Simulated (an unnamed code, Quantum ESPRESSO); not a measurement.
# BeSe (F-43m): converging a phonon run

Wanted: convergence of the phonon frequencies of BeSe (F-43m).

Calculated with Quantum ESPRESSO 7.5; DFT PBE, scalar-relativistic, plane waves, JTH PAW pseudopotentials.

The database entry behind the starting cell differs from later determinations by our own check (about 1.3 % short), so it need not match the best structure at ambient conditions.

**1. The structure**

The structure is cubic, space group F-43m (No. 216). The conventional cell has a = 5.070 Å, b = 5.070 Å, c = 5.070 Å, α = 90.00°, β = 90.00°, γ = 90.00°. Nearest to Be lie 4 Se at 2.20 Å. Nearest to Se lie 4 Be at 2.20 Å. Farther neighbours and most contacts between anions are not listed.

Structure file:

```cif
data_structure
_symmetry_space_group_name_H-M 'F-43m'
_symmetry_Int_Tables_number 216
_cell_length_a 5.0700
_cell_length_b 5.0700
_cell_length_c 5.0700
_cell_angle_alpha 90.000
_cell_angle_beta 90.000
_cell_angle_gamma 90.000
_cell_volume 130.32
loop_
_atom_site_label
_atom_site_type_symbol
_atom_site_symmetry_multiplicity
_atom_site_Wyckoff_symbol
_atom_site_fract_x
_atom_site_fract_y
_atom_site_fract_z
_atom_site_occupancy
Be1 Be 4 a 0.00000 0.00000 0.00000 1
Se1 Se 4 d 0.25000 0.25000 0.75000 1
```

**2. A probe with smearing**

A cheap run with smearing and empty bands tells whether the crystal has a gap, which decides between fixed occupations and smearing later on.

probe.in reads:

```
 &control
    calculation='scf',
    prefix='x',
    outdir='./tmp',
    pseudo_dir='./pseudo',
    tprnfor=.true.,
    tstress=.true.,
    verbosity='high',
 /
 &system
    ibrav=0,
    nat=2,
    ntyp=2,
    ecutwfc=50.0,
    ecutrho=250.0,
    occupations='smearing',
    smearing='gaussian',
    degauss=0.01,
 /
 &electrons
    conv_thr=1.0d-07,
    mixing_beta=0.7,
    electron_maxstep=100,
 /
ATOMIC_SPECIES
 Be      9.0122  Be.upf
 Se     78.9710  Se.upf
CELL_PARAMETERS angstrom
    -2.535000000    0.000000000    2.535000000
     0.000000000    2.535000000    2.535000000
    -2.535000000    2.535000000    0.000000000
ATOMIC_POSITIONS crystal
 Be     0.000000000   0.000000000   0.000000000
 Se     0.250000000   0.250000000   0.250000000
K_POINTS automatic
 6 6 6 0 0 0
```

On the command line:

```sh
$ OMP_NUM_THREADS=1 mpirun -n 2 pw.x -nk 2 -in probe.in > probe.out
```

Output:

```text
[banners, grids, parts of the stress and lines that vanish by symmetry left out]
Program PWSCF v.7.5
     file Be.upf: wavefunction(s)  2P 0P renormalized
     file Se.upf: wavefunction(s)  0S 4P 0P renormalized
[...]
kinetic-energy cutoff     =      50.0000  Ry
     charge density cutoff     =     250.0000  Ry
     scf convergence threshold =      1.0E-07
[...]
Exchange-correlation= SLA PW PBX PBC
                           (   1   4   3   4   0   0   0)
[...]
24 Sym. Ops. (no inversion) found
[...]
(     0          1          0      )
                  (     0          0          1      )
[...]
(  0.0000000  1.0000000  0.0000000 )
                  ( -0.0000000 -0.0000000  1.0000000 )
[...]
(     1          0         -1      )
                  (     0          0         -1      )
[...]
(  0.0000000  1.0000000  0.0000000 )
[...]
(    -1          0          1      )
                  (    -1          0          0      )
[...]
( -0.0000000 -0.0000000  1.0000000 )
                  (  0.0000000 -1.0000000 -0.0000000 )
[...]
number of k points=    16  Gaussian smearing, width (Ry)=  0.0100
[...]
End of self-consistent calculation
[...]
the Fermi energy is     7.0492 ev
!    total energy              =    -218.97964206 Ry
[...]
convergence has been achieved in   5 iterations
[...]
atom    1 type  1   force =    -0.00000000   -0.00000000    0.00000000
     atom    2 type  2   force =     0.00000000    0.00000000   -0.00000000
[...]
Total force =     0.000000     Total SCF correction =     0.000000
[...]
total   stress  (Ry/bohr**3)                   (kbar)     P=       52.79
[...]
XML data file, charge density, pseudopotentials, collected wavefunctions

   JOB DONE.
```

The job ended after 4.8 s (2 MPI ranks of Arm Neoverse N1, shared host).

Read from the output:

| Quantity | Value |
| --- | --- |
| volume per atom | 16.29 Å³ |
| pressure | 5.279 GPa |
| gap on the k-mesh | 2.516 eV |

A gap of 2.5 eV opens on this mesh, so the crystal is taken as an insulator; the start stands at 5.3 GPa.

**3. Relaxing the cell and atoms**

Frequencies change by per cents with a per cent of volume, so the structure is first brought to rest at this level of theory.

relax.in reads:

```
 &control
    calculation='vc-relax',
    prefix='x',
    outdir='./tmp',
    pseudo_dir='./pseudo',
    tprnfor=.true.,
    tstress=.true.,
    forc_conv_thr=2.0d-05,
    etot_conv_thr=1.0d-07,
    nstep=40,
 /
 &system
    ibrav=0,
    nat=2,
    ntyp=2,
    ecutwfc=50.0,
    ecutrho=250.0,
    occupations='fixed',
    nbnd=7,
 /
 &electrons
    conv_thr=1.0d-11,
    mixing_beta=0.7,
    electron_maxstep=100,
 /
 &ions
 /
 &cell
    press_conv_thr=0.1,
 /
ATOMIC_SPECIES
 Be      9.0122  Be.upf
 Se     78.9710  Se.upf
CELL_PARAMETERS angstrom
    -2.535000000    0.000000000    2.535000000
     0.000000000    2.535000000    2.535000000
    -2.535000000    2.535000000    0.000000000
ATOMIC_POSITIONS crystal
 Be     0.000000000   0.000000000   0.000000000
 Se     0.250000000   0.250000000   0.250000000
K_POINTS automatic
 6 6 6 0 0 0
```

On the command line:

```sh
$ OMP_NUM_THREADS=1 mpirun -n 2 pw.x -nk 2 -in relax.in > relax.out
```

Output:

```text
[banners, grids, parts of the stress and lines that vanish by symmetry left out]
[banner, memory and clock lines left out]
Program PWSCF v.7.5

[...]
kinetic-energy cutoff     =      50.0000  Ry
     charge density cutoff     =     250.0000  Ry
     scf convergence threshold =      1.0E-11
[...]
energy convergence thresh.=      1.0E-07
     force convergence thresh. =      2.0E-05
     press convergence thresh. =      1.0E-01
     Exchange-correlation= SLA PW PBX PBC
                           (   1   4   3   4   0   0   0)
[...]
24 Sym. Ops. (no inversion) found
[...]
number of k points=    16
[...]
End of self-consistent calculation
[...]
highest occupied, lowest unoccupied level (ev):     6.0922    8.6084
!    total energy              =    -218.97964209 Ry
[...]
convergence has been achieved in   9 iterations
[...]
atom    1 type  1   force =     0.00000000    0.00000000   -0.00000000
     atom    2 type  2   force =    -0.00000000   -0.00000000    0.00000000
     Total force =     0.000000     Total SCF correction =     0.000000
[...]
total   stress  (Ry/bohr**3)                   (kbar)     P=       52.61
[...]
number of bfgs steps    =   0
[...]
CELL_PARAMETERS (angstrom)
[...]
ATOMIC_POSITIONS (crystal)
Be              -0.0000000000       -0.0000000000        0.0000000000
Se               0.2500000000        0.2500000000        0.2500000000
[...]
New effective cutoffs (rho, wfc):  245.04   49.10
[...]
End of self-consistent calculation
[...]
highest occupied, lowest unoccupied level (ev):     5.7702    8.3479
!    total energy              =    -218.98127401 Ry
[...]
convergence has been achieved in   7 iterations
[...]
atom    1 type  1   force =     0.00000000    0.00000000    0.00000000
     atom    2 type  2   force =    -0.00000000    0.00000000   -0.00000000
     Total force =     0.000000     Total SCF correction =     0.000000
[...]
total   stress  (Ry/bohr**3)                   (kbar)     P=       28.58
[...]
number of bfgs steps    =   1
[...]
CELL_PARAMETERS (angstrom)
[...]
ATOMIC_POSITIONS (crystal)
Be              -0.0000000000       -0.0000000000        0.0000000000
Se               0.2500000000        0.2500000000        0.2500000000
[...]
New effective cutoffs (rho, wfc):  240.33   48.16
[...]
End of self-consistent calculation
[...]
highest occupied, lowest unoccupied level (ev):     5.4294    8.0705
!    total energy              =    -218.98202570 Ry
[...]
convergence has been achieved in  10 iterations
[...]
atom    1 type  1   force =    -0.00000000   -0.00000000    0.00000000
     atom    2 type  2   force =    -0.00000000   -0.00000000    0.00000000
     Total force =     0.000000     Total SCF correction =     0.000000
[...]
total   stress  (Ry/bohr**3)                   (kbar)     P=        5.13
[...]
number of bfgs steps    =   2
[...]
CELL_PARAMETERS (angstrom)
[...]
ATOMIC_POSITIONS (crystal)
[...]
New effective cutoffs (rho, wfc):  239.30   47.95
[...]
End of self-consistent calculation
[...]
highest occupied, lowest unoccupied level (ev):     5.3548    8.0096
!    total energy              =    -218.98205332 Ry
[...]
convergence has been achieved in   8 iterations
[...]
atom    1 type  1   force =     0.00000000   -0.00000000    0.00000000
     atom    2 type  2   force =    -0.00000000    0.00000000   -0.00000000
     Total force =     0.000000     Total SCF correction =     0.000000
[...]
total   stress  (Ry/bohr**3)                   (kbar)     P=        0.26
[...]
number of bfgs steps    =   3
[...]
CELL_PARAMETERS (angstrom)
[...]
ATOMIC_POSITIONS (crystal)
[...]
New effective cutoffs (rho, wfc):  239.24   47.94
[...]
End of self-consistent calculation
[...]
highest occupied, lowest unoccupied level (ev):     5.3507    8.0063
!    total energy              =    -218.98205339 Ry
[...]
convergence has been achieved in   6 iterations
[...]
atom    1 type  1   force =     0.00000000    0.00000000   -0.00000000
     atom    2 type  2   force =    -0.00000000   -0.00000000    0.00000000
     Total force =     0.000000     Total SCF correction =     0.000000
[...]
total   stress  (Ry/bohr**3)                   (kbar)     P=        0.00
[...]
bfgs converged in   5 scf cycles and   4 bfgs steps
[...]
End of BFGS Geometry Optimization
     Final enthalpy           =    -218.9820533919 Ry
     File ./tmp/x.bfgs deleted, as requested
[...]
CELL_PARAMETERS (angstrom)
[...]
ATOMIC_POSITIONS (crystal)
Be               0.0000000000        0.0000000000       -0.0000000000
Se               0.2500000000        0.2500000000        0.2500000000
[...]
Final scf calculation at the relaxed structure.
[...]
kinetic-energy cutoff     =      50.0000  Ry
     charge density cutoff     =     250.0000  Ry
     scf convergence threshold =      1.0E-13
[...]
press convergence thresh. =      1.0E-01
     Exchange-correlation= SLA PW PBX PBC
                           (   1   4   3   4   0   0   0)
[...]
24 Sym. Ops. (no inversion) found
[...]
number of k points=    16
[...]
c_bands:  1 eigenvalues not converged
[...]
End of self-consistent calculation
[...]
highest occupied, lowest unoccupied level (ev):     5.3508    8.0068
!    total energy              =    -218.98225959 Ry
[...]
convergence has been achieved in  10 iterations
[...]
atom    1 type  1   force =    -0.00000000    0.00000000   -0.00000000
     atom    2 type  2   force =     0.00000000    0.00000000   -0.00000000
     Total force =     0.000000     Total SCF correction =     0.000000
[...]
total   stress  (Ry/bohr**3)                   (kbar)     P=       -0.17
[...]
XML data file, charge density, pseudopotentials, collected wavefunctions
```

Wall time 34 s (2 MPI ranks); 69 s of CPU time.

Step by step:

```
step  energy less that of the first step (eV)  largest force (eV/Å)  pressure (GPa)  volume (Å³)
   1                                   0.0000                0.0000            5.26        32.58
   2                                  -0.0222                0.0000            2.86        33.46
   3                                  -0.0324                0.0000            0.51        34.45
   4                                  -0.0328                0.0000            0.03        34.68
   5                                  -0.0328                0.0000            0.00        34.69
   6                                  -0.0356                0.0000           -0.02        34.69
```

```
conventional cell, symmetrised  before  after  change
                         a (Å)   5.070  5.177  +2.1 %
                         b (Å)   5.070  5.177  +2.1 %
                         c (Å)   5.070  5.177  +2.1 %
              volume (Å³/atom)   16.29  17.34  +6.5 %
```

Final coordinates:

```xyz
2
Lattice="-2.5885 0.0000 2.5885 0.0000 2.5885 2.5885 -2.5885 2.5885 0.0000" Properties=species:S:1:pos:R:3 pbc="T T T"
Be    0.0000    0.0000    0.0000
Se   -1.2942    1.2942    1.2942
```

The last row of the table of steps is pw.x's closing run on a basis chosen anew for the final cell, so its energy can jump.

Read from the output:

- volume per atom: 17.34 Å³
- pressure: -0.017 GPa
- gap on the k-mesh: 2.656 eV

The volume changes by +6.5 % from the cell with which this run began.

**4. Ground state**

The response is built on this ground state, so it is converged far tighter than an energy would need. With a gap, occupations are fixed, which also allows the response to an electric field.

scf.in reads:

```
 &control
    calculation='scf',
    prefix='x',
    outdir='./tmp',
    pseudo_dir='./pseudo',
    tprnfor=.true.,
    tstress=.true.,
 /
 &system
    ibrav=0,
    nat=2,
    ntyp=2,
    ecutwfc=50.0,
    ecutrho=250.0,
    occupations='fixed',
    nbnd=7,
 /
 &electrons
    conv_thr=1.0d-12,
    mixing_beta=0.7,
    electron_maxstep=100,
 /
ATOMIC_SPECIES
 Be      9.0122  Be.upf
 Se     78.9710  Se.upf
CELL_PARAMETERS angstrom
    -2.588494363    0.000000000    2.588494363
     0.000000000    2.588494363    2.588494363
    -2.588494363    2.588494363    0.000000000
ATOMIC_POSITIONS crystal
 Be     0.000000000   0.000000000   0.000000000
 Se     0.250000000   0.250000000   0.250000000
K_POINTS automatic
 8 8 8 0 0 0
```

On the command line:

```sh
$ OMP_NUM_THREADS=1 mpirun -n 2 pw.x -nk 2 -in scf.in > scf.out
```

Output:

```text
[banners, grids, parts of the stress and lines that vanish by symmetry left out]
[banner, memory and clock lines left out]
Program PWSCF v.7.5

[...]
kinetic-energy cutoff     =      50.0000  Ry
     charge density cutoff     =     250.0000  Ry
     scf convergence threshold =      1.0E-12
[...]
Exchange-correlation= SLA PW PBX PBC
                           (   1   4   3   4   0   0   0)
[...]
24 Sym. Ops. (no inversion) found
[...]
number of k points=    29
[...]
End of self-consistent calculation
[...]
highest occupied, lowest unoccupied level (ev):     5.3485    8.0058
!    total energy              =    -218.98254656 Ry
[...]
convergence has been achieved in   9 iterations
[...]
atom    1 type  1   force =     0.00000000    0.00000000    0.00000000
     atom    2 type  2   force =    -0.00000000   -0.00000000    0.00000000
     Total force =     0.000000     Total SCF correction =     0.000000
[...]
total   stress  (Ry/bohr**3)                   (kbar)     P=       -0.54
[...]
XML data file, charge density, pseudopotentials, collected wavefunctions
```

Wall time 8.6 s (2 MPI ranks).

Read from the output:

| Item | Value |
| --- | --- |
| pressure | -0.05400 GPa |
| gap on the k-mesh | 2.657 eV |

The cell stands at -0.054 GPa, close enough for phonons.

(Part 1 of 5 ends here.)

[Host names and launcher messages were left out of these logs when they were recorded.]

[Logs are printed without paths, hosts, clocks, repeated set-up lines and the standing remarks that a program may print on its own settings, such as how far it seeks lower states.]

[Hosts, paths, dates, database ids (printed as entryN), source tags and the programs' standing remarks are cut or masked in the printed files.]
